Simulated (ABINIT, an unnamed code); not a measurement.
# How the form of the self-energy moves the gap of NaTaO3 (P4/mbm), part 2 of 2

How much does the gap of NaTaO3 (P4/mbm) depend on the approximation to the self-energy?

ABINIT 10.8.3; LDA and many-body steps on it, plane waves. Known limits of the many-body steps: not at the basis limit; no spin-orbit coupling; coarse k mesh.

So far. Step 5 (G0W0, von der Linden-Horsch plasmon pole): Against G0W0 in ABINIT (2×2×4 mesh, 187 bands, screening to 141.5 eV, Godby-Needs plasmon pole), the gap moves by −0.042 eV. Step 6 (G0W0, Engel-Farid plasmon pole): Against G0W0 in ABINIT (2×2×4 mesh, 187 bands, screening to 141.5 eV, Godby-Needs plasmon pole), the gap moves by −0.035 eV.

## Step 7: One-shot Hartree-Fock

This step: one-shot Hartree-Fock on LDA, plane waves, norm-conserving pseudopotentials.

run.abi reads:

```
acell 3*1.0 Angstrom
rprim 
  5.550300000000 0.000000000000 0.000000000000
  0.000000000000 5.550300000000 0.000000000000
  0.000000000000 0.000000000000 3.933500000000
ntypat 3
znucl 11 73 8
natom 10
typat 1 1 2 2 3 3 3 3 3 3
xred 
  0.000000000000 0.500000000000 0.500000000000
  0.500000000000 0.000000000000 0.500000000000
  0.000000000000 0.000000000000 0.000000000000
  0.500000000000 0.500000000000 0.000000000000
  0.000000000000 0.000000000000 0.500000000000
  0.500000000000 0.500000000000 0.500000000000
  0.274100000000 0.774100000000 0.000000000000
  0.225900000000 0.274100000000 0.000000000000
  0.725900000000 0.225900000000 0.000000000000
  0.774100000000 0.725900000000 0.000000000000
pp_dirpath "pseudos"
pseudos "Na.upf, Ta.upf, O.upf"
ecut 38
ngkpt 2 2 4
nshiftk 1
shiftk 0 0 0
kptopt 1
chksymbreak 0
istwfk *1
occopt 1
irdwfk 1
optdriver 4
nband 44
gwcalctyp 5
ecutsigx 38
symsigma 1
nkptgw 2
kptgw 
  0.0000000000 0.0000000000 0.5000000000
  0.0000000000 0.0000000000 0.0000000000
bdgw 
  39 43
  38 42
ixc_sigma 40
fftgw 31
indata_prefix "in"
outdata_prefix "out"
tmpdata_prefix "tmp"
```

Run with:

```bash
$ OMP_NUM_THREADS=1 mpirun -n 4 abinit run.abi > log
```

Numbers of over 12 decimals in the logs are rounded to 6 here.

Log:

```text
.Version 10.8.3 of ABINIT. v10.8.2 released Aug 2026.

 Symmetries : space group P4/m b m (#127); Bravais tP (primitive tetrag.)
[... echo of the input left out ...]
== DATASET  1 ==================================================================
-   mpi_nproc: 4, omp_nthreads: 1 (-1 if OMP is not activated)

--- !DatasetInfo
iteration_state: {dtset: 1, }
dimensions: {natom: 10, nkpt: 9, mband: 44, nsppol: 1, nspinor: 1, nspden: 1, mpw: 9180, }
cutoff_energies: {ecut:  38.0, pawecutdg:  -1.0, }
[...]
Band     E0 <VxcDFT>   SigX SigC(E0)      Z dSigC/dE  Sig(E)    E-E0       E
[...]
41   6.270 -15.117  -9.309   0.000   1.000   0.000  -9.309   5.808  12.078
       42   6.270 -15.117  -9.309   0.000   1.000   0.000  -9.309   5.808  12.078

== END DATASET(S) ==============================================================
================================================================================

 -outvars: echo values of variables after computation  --------
           etotal      0.0000000000E+00
            nband          44
             nkpt           9
          spgroup         127
 [... the other variables as echoed above ...]

 Calculation completed.
```

This step gave:

```
quasiparticle gap on the points computed              : 13.09 eV
starting gap on the mesh                              : 2.260 eV
k of the valence top                                  : 0, 0, 0.5
k of the conduction bottom                            : 0, 0, 0
least direct quasiparticle gap on the computed points : 13.41 eV
```

Against G0W0 in ABINIT (2×2×4 mesh, 187 bands, screening to 141.5 eV, Godby-Needs plasmon pole), the gap moves by +9.113 eV.

## Step 8: Screening, 2×2×4 mesh, 187 bands, screening to 141.5 eV

This step: RPA screening on LDA, plane waves, norm-conserving pseudopotentials.

run.abi, as its differences from that of step 7:

```diff
@@ -31,16 +31,14 @@
 irdwfk 1
-optdriver 4
-nband 44
-gwcalctyp 5
-ecutsigx 38
-symsigma 1
-nkptgw 2
-kptgw 
-  0.0000000000 0.0000000000 0.5000000000
-  0.0000000000 0.0000000000 0.0000000000
-bdgw 
-  39 43
-  38 42
-ixc_sigma 40
-fftgw 31
+optdriver 3
+nband 187
+ecuteps 5.2
+inclvkb 2
+awtr 1
+symchi 1
+gwcalctyp 2
+nfreqre 16
+freqremax 40 eV
+nfreqim 8
+spmeth 1
+nomegasf 120
 indata_prefix "in"
```

Log:

```text
.Version 10.8.3 of ABINIT. v10.8.2 released Aug 2026.

 Symmetries : space group P4/m b m (#127); Bravais tP (primitive tetrag.)
[... echo of the input left out ...]
== DATASET  1 ==================================================================
-   mpi_nproc: 4, omp_nthreads: 1 (-1 if OMP is not activated)

--- !DatasetInfo
iteration_state: {dtset: 1, }
dimensions: {natom: 10, nkpt: 9, mband: 187, nsppol: 1, nspinor: 1, nspden: 1, mpw: 9180, }
cutoff_energies: {ecut:  38.0, pawecutdg:  -1.0, }
electrons: {nelect:   8.00000000E+01, charge:   0.00000000E+00, occopt:   1.00000000E+00, tsmear:   1.00000000E-02, }

 SCREENING: Calculation of the susceptibility and dielectric matrices

 Based on a program developped by R.W. Godby, V. Olevano, G. Onida, and L. Reining.
 Incorporated in ABINIT by V. Olevano, G.-M. Rignanese, and M. Torrent.
.Using double precision arithmetic ; gwpc =  8

[... cell and pseudopotentials left out ...]
--------------------------------------------------------------------------------

 ==== K-mesh for the wavefunctions ====
 Number of points in the irreducible wedge :     9
[... list of points left out ...]
 Together with 16 symmetry operations and time-reversal symmetry
 yields    16 points in the full Brillouin Zone.

 ==== Q-mesh for the screening function ====
 Number of points in the irreducible wedge :     9
[... list of points left out ...]
 Together with 16 symmetry operations and time-reversal symmetry
 yields    16 points in the full Brillouin Zone.

 setmesh: FFT mesh size selected  =    40x   40x   30
          total number of points  =        48000

 vcoul_init : cutoff-mode = AUXILIARY_FUNCTION
 q-points for optical limit:   1
     1)      0.000010    0.000020    0.000030

- screening: taking advantage of time-reversal symmetry
- Maximum band index for partially occupied states nbvw = 40
- Remaining bands to be divided among processors   nbcw = 147
- Number of bands treated by each node ~36

 Number of electrons calculated from density =   80.0000; Expected =   80.0000
 average of density, n =  0.097832
 r_s =    1.3463
 omega_plasma =   30.1715 [eV]

 calculating chi0 at frequencies [eV] :
  1    0.000000E+00    0.000000E+00
  2    2.666667E+00    0.000000E+00
  3    5.333333E+00    0.000000E+00
[...]
23    0.000000E+00    7.684145E+01
 24    0.000000E+00    1.081936E+02

--------------------------------------------------------------------------------
  q-point number  1        q = ( 0.000000, 0.000000, 0.000000) [r.l.u.]
--------------------------------------------------------------------------------
[... chi0 elements left out ...]
  [... further frequencies ...]

 No. of calculated frequencies >  15, stop printing
 For q-point:  0.000010 0.000020 0.000030
  dielectric constant =   5.7356
  dielectric constant without local fields =   6.0427

  Average fulfillment of the sum rule on Im[epsilon] for q-point    1 :     58.17  [%]
[... wings left out ...]
  q-point number  2        q = ( 0.500000, 0.000000, 0.000000) [r.l.u.]
--------------------------------------------------------------------------------
[... chi0 elements left out ...]
  [... further frequencies ...]

 No. of calculated frequencies >  15, stop printing
  Average fulfillment of the sum rule on Im[epsilon] for q-point    2 :     65.17  [%]

 [... 7 further q-points ...]
```

This step gave:

```yaml
eps_infinity_with_local_fields_on_this_mesh_along_the_program_s_q_direction: 5.736
the_same_without_local_fields: 6.043
plasma_frequency: 30.17 eV
plane_waves_in_the_screening_matrix: 479
```

## Step 9: G0W0, contour deformation

This step: G0W0 on LDA, plane waves, norm-conserving pseudopotentials.

run.abi, as its differences from that of step 8:

```diff
@@ -31,14 +31,16 @@
 irdwfk 1
-optdriver 3
+optdriver 4
 nband 187
+gwcalctyp 2
+ecutsigx 38
+symsigma 1
+nkptgw 2
+kptgw 
+  0.0000000000 0.0000000000 0.5000000000
+  0.0000000000 0.0000000000 0.0000000000
+bdgw 
+  39 43
+  38 42
 ecuteps 5.2
-inclvkb 2
-awtr 1
-symchi 1
-gwcalctyp 2
-nfreqre 16
-freqremax 40 eV
-nfreqim 8
-spmeth 1
-nomegasf 120
+irdscr 1
 indata_prefix "in"
```

Log:

```text
.Version 10.8.3 of ABINIT. v10.8.2 released Aug 2026.

 Symmetries : space group P4/m b m (#127); Bravais tP (primitive tetrag.)
[... echo of the input left out ...]
== DATASET  1 ==================================================================
-   mpi_nproc: 4, omp_nthreads: 1 (-1 if OMP is not activated)

--- !DatasetInfo
iteration_state: {dtset: 1, }
dimensions: {natom: 10, nkpt: 9, mband: 187, nsppol: 1, nspinor: 1, nspden: 1, mpw: 9180, }
cutoff_energies: {ecut:  38.0, pawecutdg:  -1.0, }
[...]
Band     E0 <VxcDFT>   SigX SigC(E0)      Z dSigC/dE  Sig(E)    E-E0       E
[...]
42   6.270 -15.117  -9.309  -3.879   0.795  -0.258 -13.584   1.534   7.804
       42   0.000   0.000   0.000  -0.000   0.000   0.000  -0.000  -0.000  -0.000

== END DATASET(S) ==============================================================
================================================================================

 -outvars: echo values of variables after computation  --------
           etotal      0.0000000000E+00
            nband         187
             nkpt           9
          spgroup         127
 [... the other variables as echoed above ...]

 Calculation completed.
```

This step gave:

```yaml
g0w0_gap_on_the_points_computed: 3.948 eV
starting_gap_on_the_mesh: 2.260 eV
k_of_the_valence_top: 0, 0, 0.5
k_of_the_conduction_bottom: 0, 0, 0
least_direct_g0w0_gap_on_the_computed_points: 4.16 eV
```

Against G0W0 in ABINIT (2×2×4 mesh, 187 bands, screening to 141.5 eV, Godby-Needs plasmon pole), the gap moves by −0.031 eV.

## Step 10: Side by side

| run | mesh | bands | screening cutoff (eV) | DFT gap (eV) | gap on the mesh (eV) | direct (eV) | ε∞ used |
| --- | --- | --- | --- | --- | --- | --- | --- |
| G0W0, Godby-Needs plasmon pole | 2×2×4 | 187 | 141.5 | 2.260 | 3.979 | 4.199 | 5.65 |
| G0W0, von der Linden-Horsch plasmon pole | 2×2×4 | 187 | 141.5 | 2.260 | 3.937 | 4.180 | 5.65 |
| G0W0, Engel-Farid plasmon pole | 2×2×4 | 187 | 141.5 | 2.260 | 3.944 | 4.173 | 5.65 |
| one-shot Hartree-Fock | 2×2×4 | - | - | 2.260 | 13.092 | 13.411 | - |
| G0W0, contour deformation | 2×2×4 | 187 | 141.5 | 2.260 | 3.948 | 4.160 | 5.74 |

## Step 11: Results

| Quantity | Value |
| --- | --- |
| G0W0, Godby-Needs plasmon pole | 3.979 eV |
| G0W0, von der Linden-Horsch plasmon pole | 3.937 eV |
| G0W0, Engel-Farid plasmon pole | 3.944 eV |
| one-shot Hartree-Fock | 13.092 eV |
| G0W0, contour deformation | 3.948 eV |
| known limits | not at the basis limit; no spin-orbit coupling; coarse k mesh |

**Reading.** G0W0, von der Linden-Horsch plasmon pole: −0.042 eV against G0W0, Godby-Needs plasmon pole. G0W0, Engel-Farid plasmon pole: −0.035 eV against G0W0, Godby-Needs plasmon pole. One-shot Hartree-Fock: +9.113 eV against G0W0, Godby-Needs plasmon pole. G0W0, contour deformation: −0.031 eV against G0W0, Godby-Needs plasmon pole. Bare exchange alone opens the gap to 13.09 eV; against G0W0, correlation takes back 9.11 eV. Bands and cutoff are finite, so the gap is not at the basis limit. The miss can reach some tenths of an eV and take either sign; the mesh is an error of its own. In the G0W0 runs levels were corrected at 2 k points alone, so a gap called «on the mesh» is the least over those, and an edge elsewhere would be missed. The 2×2×4 mesh is coarse for this cell, which bears on the long-range parts of exchange and screening. The many-body steps are scalar-relativistic: spin-orbit coupling is not in them.

[Paths, hosts, dates, memory and timing lines, banners, echoed tables and standing remarks are left out of the program output.]

[Logs are printed without paths, hosts, clocks, repeated set-up lines and the standing remarks that a program may print on its own settings, such as how far it seeks lower states.]

[Runs of the session that timed out or met a known fault of the program may be left out.]

[Hosts, paths, dates, database ids (printed as entryN), source tags and the programs' standing remarks are cut or masked in the printed files.]

[G0W0 gaps are taken among the corrected bands and points alone; a level outside them can change the order at an edge.]

[Where the unnamed code stands beside ABINIT at settings called matched, ABINIT's density can come from a denser mesh and the files from another edition; pairs whose starting gaps differed by over 0.03 eV were left out, so agreement reads better than it is.]
